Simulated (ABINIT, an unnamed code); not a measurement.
# MgO (Fm-3m): one GW calculation in two programs, part 2 of 2

Wanted: a cross-check of GW on MgO (Fm-3m) between programs and kinds of potentials.

ABINIT 10.8.3.22 (patched build) and the unnamed code; PBE and many-body steps on it, plane waves. Known limits of the many-body steps: not at the basis limit; coarse k mesh.

So far. Step 3 (Screening, 4×4×4 mesh, 30 bands, screening to 141.5 eV): Local fields lower ε∞ by 6 %. On a Γ-centred mesh this coarse the value itself is usually too large, while a short band sum pulls it down. Step 4 (ABINIT, norm-conserving, Godby-Needs plasmon pole): The gap on the mesh goes from 4.89 eV to 7.00 eV, a correction of +2.11 eV.

## (6) ABINIT, norm-conserving, contour deformation

This step: G0W0 on PBE, plane waves, norm-conserving pseudopotentials.

The input, run.abi:

```
acell 3*1.0 Angstrom
rprim 
  -0.000000000000 2.097001392700 2.097001392700
  2.097001392700 -0.000000000000 2.097001392700
  2.097001392700 2.097001392700 -0.000000000000
ntypat 2
znucl 12 8
natom 2
typat 1 2
xred 
  0.000000000000 0.000000000000 0.000000000000
  0.500000000000 0.500000000000 0.500000000000
pp_dirpath "pseudos"
pseudos "Mg.upf, O.upf"
ecut 38
ngkpt 4 4 4
nshiftk 1
shiftk 0 0 0
kptopt 1
chksymbreak 0
istwfk *1
occopt 1
irdwfk 1
optdriver 4
nband 30
gwcalctyp 2
ecutsigx 38
symsigma 1
nkptgw 1
kptgw 
  0.0000000000 0.0000000000 0.0000000000
bdgw 
  6 12
ecuteps 5.2
irdscr 1
indata_prefix "in"
outdata_prefix "out"
tmpdata_prefix "tmp"
```

Launch:

```console
abinit run.abi > log
```

Numbers of over 12 decimals in the logs are rounded to 6 here.

What it wrote:

```text
.Version 10.8.3.22 of ABINIT. v10.8.2 released Aug 2026.

 Symmetries : space group Fm -3 m (#225); Bravais cF (face-center cubic)
[... echo of the input left out ...]
== DATASET  1 ==================================================================
-   mpi_nproc: 1, omp_nthreads: -1 (-1 if OMP is not activated)

--- !DatasetInfo
iteration_state: {dtset: 1, }
dimensions: {natom: 2, nkpt: 8, mband: 30, nsppol: 1, nspinor: 1, nspden: 1, mpw: 1411, }
cutoff_energies: {ecut:  38.0, pawecutdg:  -1.0, }
electrons: {nelect:   1.60000000E+01, charge:   0.00000000E+00, occopt:   1.00000000E+00, tsmear:   1.00000000E-02, }

 SIGMA: Calculation of the GW corrections

 Based on a program developped by R.W. Godby, V. Olevano, G. Onida, and L. Reining.
 Incorporated in ABINIT by V. Olevano, G.-M. Rignanese, and M. Torrent.
.Using double precision arithmetic ; gwpc =  8

[... cell and pseudopotentials left out ...]
--------------------------------------------------------------------------------

 ==== K-mesh for the wavefunctions ====
 Number of points in the irreducible wedge :     8
[... list of points left out ...]
 Together with 48 symmetry operations and time-reversal symmetry
 yields    64 points in the full Brillouin Zone.

 ==== Q-mesh for screening function ====
 Number of points in the irreducible wedge :     8
[... list of points left out ...]
 Together with 48 symmetry operations and time-reversal symmetry
 yields    64 points in the full Brillouin Zone.

 vcoul_init : cutoff-mode = AUXILIARY_FUNCTION
 q-points for optical limit:   1
     1)      0.000010    0.000020    0.000030
 setmesh: FFT mesh size selected  =    32x   32x   32
          total number of points  =        32768

 Number of electrons calculated from density =   16.0000; Expected =   16.0000
[...]
number of symmetry operations                      48
 number of k-points in BZ                           64
 number of q-points in BZ                           64
 number of frequencies for dSigma/dE                 9
 frequency step for dSigma/dE [eV]                0.25
 number of omega for Sigma on real axis              0
 max omega for Sigma on real axis  [eV]           0.00
 zcut for avoiding poles [eV]                     0.10

 EPSILON^-1 parameters (SCR file):
 dimension of the eps^-1 matrix on file             65
 dimension of the eps^-1 matrix used                65
 number of plane-waves for wavefunctions          1411
 number of bands                                    30
 number of q-points in IBZ                           8
 number of frequencies                              24
 number of real frequencies                         16
 number of imag frequencies                          8

 matrix elements of self-energy operator (all in [eV])

 Perturbative Calculation

--- !SelfEnergy_ee
iteration_state: {dtset: 1, }
kpoint     : [   0.000,    0.000,    0.000, ]
spin       : 1
KS_gap     :    4.895
QP_gap     :    6.993
Delta_QP_KS:    2.098
data: !SigmaeeData |
     Band     E0 <VxcDFT>   SigX SigC(E0)      Z dSigC/dE  Sig(E)    E-E0       E
        6   4.841 -20.158 -25.612   4.417   0.789  -0.267 -20.976  -0.819   4.022
        6   0.000   0.000   0.000   0.000   0.000   0.000   0.000   0.000   0.000
        7   4.841 -20.158 -25.612   4.417   0.789  -0.267 -20.976  -0.819   4.022
[...]
12  20.877  -9.636  -3.703  -4.184   0.832  -0.202  -8.180   1.456  22.333
       12   0.000   0.000   0.000  -0.011   0.000   0.000  -0.009  -0.009  -0.009

== END DATASET(S) ==============================================================
================================================================================

 -outvars: echo values of variables after computation  --------
           etotal      0.0000000000E+00
            nband          30
             nkpt           8
          spgroup         225
 [... the other variables as echoed above ...]

 Calculation completed.
```

Numbers from this step:

| Item | Value |
| --- | --- |
| G0W0 gap on the points computed | 6.993 eV |
| starting gap on the mesh | 4.895 eV |
| k of the valence top | 0, 0, 0 |
| k of the conduction bottom | 0, 0, 0 |
| Z at the valence top | 0.789 |
| Z at the conduction bottom | 0.84 |
| least direct G0W0 gap on the computed points | 6.993 eV |

Against G0W0 in ABINIT (4×4×4 mesh, 30 bands, screening to 141.5 eV, Godby-Needs plasmon pole), the gap moves by −0.010 eV.

## (7) the unnamed code, norm-conserving, Godby-Needs plasmon pole

This step: unnamed code; G0W0 on PBE, plane waves, norm-conserving pseudopotentials.

G0W0 replaces the xc potential by the self-energy, built once from these orbitals. Only a window of levels is corrected, while the sums run over the empty bands that the input names.

The input, input.yaml:

```yaml
crystal:
  lattice:
    - [0.0, 2.0970013927, 2.0970013927]
    - [2.0970013927, 0.0, 2.0970013927]
    - [2.0970013927, 2.0970013927, 0.0]
  atoms:
    - { symbol: Mg, position: [0.0, 0.0, 0.0] }
    - { symbol: O, position: [0.5, 0.5, 0.5] }
kpoints:
  mp_grid: { grid: [4, 4, 4] }
hamiltonian:
  xc: pbe
  pseudopotentials: { kind: nc, accuracy: standard }
scf:
  occupations: { method: fixed }
gw:
  n_empty_bands: 22
  ecut_chi: 141.5
  qp_bands: [v2, c2]
  qp_kpoints: [[0.0, 0.0, 0.0]]
  screening: { model: godby_needs }
  pair_densities: pseudo
  plasmon_pole_fit_frequency: 34.5863
basis:
  ecutwfc: 1034.03
```

Launch:

```console
dft run input.yaml --threads 1 --pin off --max-ram 1382MiB --backend cpu --events-out ev --progress --plain --runs-dir out
```

What it wrote:

```text
Warning: basis.ecutwfc = 1034.03 eV is below the records' recommended 1142.878222 eV, and the density's cutoff is lower with it unless basis.ecutrho_ratio is high enough to keep the records' density cutoff: compare with a run at a higher cutoff
Engine: dft, aarch64-unknown-linux-gnu
Pseudopotentials: kind: nc
Pseudopotential: Mg, nc, valence charge 10, recommended cutoff 1142.878222 eV (normal), Mg.nc.paw (PseudoDojo's, or run here from an input of PseudoDojo's; its table is named by hamiltonian.pseudopotentials.accuracy)
Pseudopotential: O, nc, valence charge 6, recommended cutoff 1142.878222 eV (normal), O.nc.paw (PseudoDojo's, or run here from an input of PseudoDojo's; its table is named by hamiltonian.pseudopotentials.accuracy)
Functional definition: PBE
  parameter kappa = 0.804
  parameter beta = 0.066725
  exchange = pbe_x(kappa = kappa, mu = beta*pi^2/3)
  correlation = pbe_c(beta = beta)
Crystal: 2 atoms, lattice volume = 18.443 Å³
Basis set: ecut = 1034.03 eV, 1411 PW (Γ)
Bands: 12, of which v1, the nominal top of the filled ones, is band 8 counted from 1 (7 counted from 0)
Symmetry: 48 space group operations
Space group: Fm-3m (ITA 225), of the structure as read, at distance tolerance 2.6e-5 Å
k-points: 8 of 64
Non-local potential: Mg, projectors of the file, l = 0: 2, l = 1: 2
Non-local potential: O, projectors of the file, l = 0: 2, l = 1: 2, l = 2: 1
Initial density: superposition of atomic densities (chi_scale 0.1, normalization cell, long waves kept (reshape's long-wave potential 0.00 eV rms))
Initial wavefunctions: pseudopotential atomic-orbital guess
Functional: x = pbe(κ = 0.804, μ = 0.219515), c = pbe(β = 0.066725)
SCF iter   1: F=—  HF=-2069.716307 eV  |F-HF|=—  |Δ(HF+E_count)|=         —  Δρ=9.52e-2  dr2=7.48e-1  ethr=3.10e-3  ⟨swp⟩=4.9  Hψ=503  notcnv=0  defer=12
preconditioner: auto → none  [insulator: Δε(μ)=4.697 eV  Ē_g=18.561 eV  n_scr=8 (ndim 8)  ℏωp=24.5 eV  f_vac=0.000  ε∞_Penn≈2.7]
SCF iter   2: F=—  HF=-2069.434592 eV  |F-HF|=—  |Δ(HF+E_count)|=   2.82e-1  Δρ=3.32e-2  dr2=9.05e-2  ethr=3.10e-3  ⟨swp⟩=2.5  Hψ=222  notcnv=0  defer=13
SCF iter   3: F=—  HF=-2069.426909 eV  |F-HF|=—  |Δ(HF+E_count)|=   7.68e-3  Δρ=9.04e-3  dr2=8.02e-3  ethr=5.66e-4  ⟨swp⟩=2.0  Hψ=170  notcnv=0  defer=14
SCF iter   4: F=—  HF=-2069.427962 eV  |F-HF|=—  |Δ(HF+E_count)|=   1.05e-3  Δρ=5.04e-3  dr2=2.53e-3  ethr=5.01e-5  ⟨swp⟩=2.0  Hψ=146  notcnv=0  defer=14
SCF iter   5: F=—  HF=-2069.427441 eV  |F-HF|=—  |Δ(HF+E_count)|=   5.21e-4  Δρ=5.72e-4  dr2=2.79e-5  ethr=1.58e-5  ⟨swp⟩=2.4  Hψ=140  notcnv=0  defer=14
SCF iter   6: F=—  HF=-2069.427446 eV  |F-HF|=—  |Δ(HF+E_count)|=   4.89e-6  Δρ=3.89e-5  dr2=1.02e-7  ethr=6.25e-10  ⟨swp⟩=4.9  Hψ=487  notcnv=0
SCF iter   7: F=-2069.427446 eV  HF=-2069.427446 eV  |F-HF|=1.20e-10  |Δ(HF+E_count)|=   1.20e-7  Δρ=2.28e-6  dr2=1.57e-10  ethr=6.25e-10  ⟨swp⟩=3.0  Hψ=322  notcnv=0
SCF 1 converged in 7 iterations: F = -2069.427446 eV  dr2 = 1.57e-10
NSCF: frozen V_eff on 8 k-points
G₀W₀ screening: q 1/8
[... further progress lines ...]
NSCF: frozen V_eff on 1 k-points
SCF converged after 7 iterations
Free energy (F): -2069.427446 eV
Harris-Foulkes:  -2069.427446 eV  (|F-HF|=1.20e-10)
Internal energy: -2069.427446 eV  (E = F + TS)
E sigma→0 (E₀):  -2069.427446 eV
Fermi energy:    8.227647 eV
--- Per-component energies (eV) ---
  E_band       = -291.595850
  E_kinetic    = 1234.119217
  E_local      = -1673.424297  (includes V_loc(G=0)·N_el)
  E_nonlocal   = -563.800267
  E_hartree    = 562.089718
  E_xc         = -333.493162
  E_vxc        = -412.669747  (∫ρ·V_xc dr)
  E_ewald      = -1294.918655
  E_smearing   = -0.000000  (= −TS)
  E_closure    = 0.000000  (closes the sum)
  Σ components = -2069.427446   (vs F -2069.427446, Δ=0.00e0)
--- Band table (eV; the first three rows and the last of 8) ---
  k-point 0: bands = [... 4 lower, -9.0268, 8.2276, 8.2276, 8.2276, 13.1151, 24.2516, 24.2516, 24.2516]
  k-point 1: bands = [... 4 lower, -8.4075, 5.5627, 7.8878, 7.8878, 15.4598, 20.9402, 25.0847, 25.0847]
  k-point 2: bands = [... 4 lower, -7.6733, 3.5780, 7.5753, 7.5753, 16.2366, 20.9856, 24.7064, 24.7064]
  k-point 7: bands = [... 4 lower, -7.3804, 5.2636, 5.2636, 6.4489, 19.9964, 19.9964, 20.5718, 23.9550]
--- G₀W₀: ω_p = 34.5863 eV, 64 q-points, 22 empty bands' worth ---
  eigenvalues of the whole cell's RPA ε∞ on this k-mesh (on a slab, of 1 + 4πα/V) = 3.1897, 3.1897, 3.1897; static W/v taken at q = 0 is 0.313509
  GN-PPA: 92798/327709 pairs with Re ω̃² < 0 across q-mesh
  bands read: the sum over 30 bands ends inside a degenerate multiplet in 1 slot, whose members it reads at an even weight; the widest, k=1: bands 30 to 31 (counted from 1) at 1/2 each
    ik  band        ε_KS         Σx   Σc(E_QP)       V_xc       Z   E_QP_lin       E_QP  E_QP is
     0     7      8.2276   -25.7612     4.7129   -20.1525  0.8084     7.3277     7.3319  root
     0     8      8.2276   -25.7612     4.7129   -20.1525  0.8084     7.3277     7.3319  root
     0     9     13.1151    -8.7863    -3.5184   -13.5608  0.8540    14.3768    14.3712  root
     0    10     24.2516    -3.7049    -4.4731    -9.6392  0.8685    25.7452    25.7130  root
```

The job ended after 2 s (1 thread; peak memory 0.24 GiB).

Numbers from this step:

```
G0W0 gap on the points computed : 7.039 eV
starting gap on the mesh        : 4.887 eV
Z at the valence top            : 0.8084
Z at the conduction bottom      : 0.8540
k of the valence top            : 0, 0, 0
k of the conduction bottom      : 0, 0, 0
gap by the linearised equation  : 7.049 eV
```

Against G0W0 in ABINIT (4×4×4 mesh, 30 bands, screening to 141.5 eV, Godby-Needs plasmon pole), the gap moves by +0.036 eV.

## (8) the unnamed code, PAW, contour deformation

This step: G0W0 on PBE, plane waves, PAW.

input.yaml, the sections that differ from step 7:

```yaml
hamiltonian:
  xc: pbe
gw:
  n_empty_bands: 22
  ecut_chi: 141.5
  qp_bands: [v2, c2]
  qp_kpoints: [[0.0, 0.0, 0.0]]
  screening: { model: contour_deformation }
# crystal, kpoints, scf: as in step 7
# basis: removed
```

What it wrote:

```text
[...]
Crystal: 2 atoms, lattice volume = 18.443 Å³
Basis set: ecut = 420 eV, 339 PW (Γ)
Bands: 12, of which v1, the nominal top of the filled ones, is band 8 counted from 1 (7 counted from 0)
Symmetry: 48 space group operations
[...]
k-points: 8 of 64
[...]
SCF iter   1: F=—  HF=-2494.109538 eV  |F-HF|=—  |Δ(HF+E_count)|=         —  Δρ=9.58e-4  dr2=1.11e-4  ethr=1.77e-3  ⟨swp⟩=4.5  Hψ=506  notcnv=0  defer=11
[...]
SCF iter   6: F=-2494.109631 eV  HF=-2494.109631 eV  |F-HF|=1.26e-9  |Δ(HF+E_count)|=   9.00e-8  Δρ=3.82e-6  dr2=1.38e-9  ethr=6.25e-10  ⟨swp⟩=3.1  Hψ=412  notcnv=0
SCF 1 converged in 6 iterations: F = -2494.109631 eV  dr2 = 1.38e-9
[...]
NSCF: frozen V_eff on 8 k-points
G₀W₀ screening: q 1/8
[... further progress lines ...]
[...]
SCF converged after 6 iterations
Free energy (F): -2494.109631 eV
[...]
Internal energy: -2494.109631 eV  (E = F + TS)
E sigma→0 (E₀):  -2494.109631 eV
Fermi energy:    8.310902 eV
[...]
--- Band table (eV; the first three rows and the last of 8) ---
  k-point 0: bands = [... 4 lower, -9.0091, 8.3109, 8.3109, 8.3109, 13.1728, 24.1945, 24.1945, 24.1945]
  k-point 1: bands = [... 4 lower, -8.3886, 5.6317, 7.9639, 7.9639, 15.5273, 20.9734, 25.0824, 25.0824]
  k-point 2: bands = [... 4 lower, -7.6540, 3.6433, 7.6456, 7.6456, 16.3016, 21.0675, 24.7774, 24.7774]
  k-point 7: bands = [... 4 lower, -7.3657, 5.3353, 5.3353, 6.5204, 20.0551, 20.0551, 20.6403, 24.0127]
--- G₀W₀: contour deformation, 6 samples at zero and on the imaginary axis and 2 off it, 64 q-points, 22 empty bands' worth ---
[...]
0     7      8.3109   -26.5866     4.7256   -20.9577  0.7899     7.3998     7.4076  root
     0     8      8.3109   -26.5866     4.7256   -20.9577  0.7899     7.3998     7.4076  root
     0     9     13.1728    -9.9479    -3.5495   -14.9010  0.8420    14.5902    14.5764  root
     0    10     24.1945    -3.7023    -4.5303    -9.6281  0.8368    25.6143    25.5899  root
```

Run time: 1.1 s. Hardware: 1 thread; peak memory 0.24 GiB.

This step gave:

| Quantity | Value |
| --- | --- |
| G0W0 gap on the points computed | 7.169 eV |
| starting gap on the mesh | 4.862 eV |
| Z at the valence top | 0.7899 |
| Z at the conduction bottom | 0.8420 |
| k of the valence top | 0, 0, 0 |
| k of the conduction bottom | 0, 0, 0 |
| gap by the linearised equation | 7.190 eV |

Against G0W0 in ABINIT (4×4×4 mesh, 30 bands, screening to 141.5 eV, contour deformation), the gap moves by +0.176 eV.

## (9) the unnamed code, norm-conserving, contour deformation

This step: G0W0 on PBE, plane waves, norm-conserving pseudopotentials.

input.yaml: that of step 8 with these lines changed.

```diff
@@ -12,2 +12,3 @@
   xc: pbe
+  pseudopotentials: { kind: nc, accuracy: standard }
 scf:
@@ -20 +21,4 @@
   screening: { model: contour_deformation }
+  pair_densities: pseudo
+basis:
+  ecutwfc: 1034.03
```

What it wrote:

```text
[...]
Crystal: 2 atoms, lattice volume = 18.443 Å³
Basis set: ecut = 1034.03 eV, 1411 PW (Γ)
Bands: 12, of which v1, the nominal top of the filled ones, is band 8 counted from 1 (7 counted from 0)
Symmetry: 48 space group operations
[...]
k-points: 8 of 64
[...]
k-point 7: bands = [... 4 lower, -7.3804, 5.2636, 5.2636, 6.4489, 19.9964, 19.9964, 20.5718, 23.9550]
[...]
0     7      8.2276   -25.7612     4.7199   -20.1525  0.7909     7.3313     7.3389  root
     0     8      8.2276   -25.7612     4.7199   -20.1525  0.7909     7.3313     7.3389  root
     0     9     13.1151    -8.7863    -3.5254   -13.5608  0.8415    14.3748    14.3642  root
     0    10     24.2516    -3.7049    -4.5300    -9.6392  0.8370    25.6817    25.6559  root
[key lines of the parts left out:]
SCF converged after 7 iterations
Free energy (F): -2069.427446 eV
Fermi energy:    8.227647 eV
```

It took 2.8 s on 1 thread; peak memory 0.23 GiB.

This step gave:

```
G0W0 gap on the points computed : 7.025 eV
starting gap on the mesh        : 4.887 eV
k of the valence top            : 0, 0, 0
k of the conduction bottom      : 0, 0, 0
gap by the linearised equation  : 7.044 eV
```

Against G0W0 in ABINIT (4×4×4 mesh, 30 bands, screening to 141.5 eV, contour deformation), the gap moves by +0.032 eV.

## (10) Side by side

Times are wall times on the hardware named with each run, good to a factor of about two.

| run | mesh | bands | screening cutoff (eV) | DFT gap (eV) | gap on the mesh (eV) | direct (eV) | ε∞ used | time |
| --- | --- | --- | --- | --- | --- | --- | --- | --- |
| ABINIT, norm-conserving, Godby-Needs plasmon pole | 4×4×4 | 30 | 141.5 | 4.895 | 7.003 | 7.003 | 3.18 | - |
| ABINIT, norm-conserving, contour deformation | 4×4×4 | 30 | 141.5 | 4.895 | 6.993 | 6.993 | 3.19 | - |
| unnamed code, norm-conserving, Godby-Needs plasmon pole | 4×4×4 | 30 | 141.5 | 4.887 | 7.039 | - | 3.19 | 2 s |
| unnamed code, PAW, contour deformation | 4×4×4 | 30 | 141.5 | 4.862 | 7.169 | - | 3.21 | 1.1 s |
| unnamed code, norm-conserving, contour deformation | 4×4×4 | 30 | 141.5 | 4.887 | 7.025 | - | 3.19 | 2.8 s |

## (11) Summary of results

* ABINIT, norm-conserving, Godby-Needs plasmon pole: 7.003 eV
* ABINIT, norm-conserving, contour deformation: 6.993 eV
* the unnamed code, norm-conserving, Godby-Needs plasmon pole: 7.039 eV
* the unnamed code, PAW, contour deformation: 7.169 eV
* the unnamed code, norm-conserving, contour deformation: 7.025 eV
* known limits: not at the basis limit; coarse k mesh

What this shows: unnamed code, norm-conserving, Godby-Needs plasmon pole lies +0.036 eV from ABINIT, norm-conserving, Godby-Needs plasmon pole; the starts differ by −0.007 eV and the shifts by +0.044 eV. The unnamed code solves the quasiparticle equation for its root while ABINIT linearises it; linearised, the unnamed code gives 7.049 eV, +0.046 eV from ABINIT. The unnamed code, PAW, contour deformation lies +0.176 eV from ABINIT, norm-conserving, contour deformation; the starts differ by −0.033 eV and the shifts by +0.209 eV. The unnamed code solves the quasiparticle equation for its root while ABINIT linearises it; linearised, the unnamed code gives 7.190 eV, +0.197 eV from ABINIT. The unnamed code, norm-conserving, contour deformation lies +0.032 eV from ABINIT, norm-conserving, contour deformation; the starts differ by −0.007 eV and the shifts by +0.040 eV. The unnamed code solves the quasiparticle equation for its root while ABINIT linearises it; linearised, the unnamed code gives 7.044 eV, +0.051 eV from ABINIT. Rows with PAW differ in potentials and in the treatment of core-valence exchange; only pairs with norm-conserving files and the same frequency model test the programs themselves. The unnamed code builds its density on the GW mesh itself and its time holds the whole chain; ABINIT read a density from a denser mesh. Bands and cutoff are finite, so the gap is not at the basis limit. The miss can reach some tenths of an eV and take either sign; the mesh is an error of its own. In the G0W0 runs levels were corrected at 1 k point alone, so a gap called «on the mesh» is the least over those, and an edge elsewhere would be missed. The 4×4×4 mesh is coarse for this cell (its supercell is 12 Å along the shortest edge). The RPA ε∞ on it, from the PBE start, is 3.19; such meshes misread the long-range screening, most where the gap is narrow.

[Paths, hosts, dates, memory and timing lines, banners, echoed tables and standing remarks are left out of the program output.]

[Logs are printed without paths, hosts, clocks, repeated set-up lines and the standing remarks that a program may print on its own settings, such as how far it seeks lower states.]

[Runs of the session that timed out or met a known fault of the program may be left out.]

[Hosts, paths, dates, database ids (printed as entryN), source tags and the programs' standing remarks are cut or masked in the printed files.]

[G0W0 gaps are taken among the corrected bands and points alone; a level outside them can change the order at an edge.]

[Where the unnamed code stands beside ABINIT at settings called matched, ABINIT's density can come from a denser mesh and the files from another edition; pairs whose starting gaps differed by over 0.03 eV were left out, so agreement reads better than it is.]
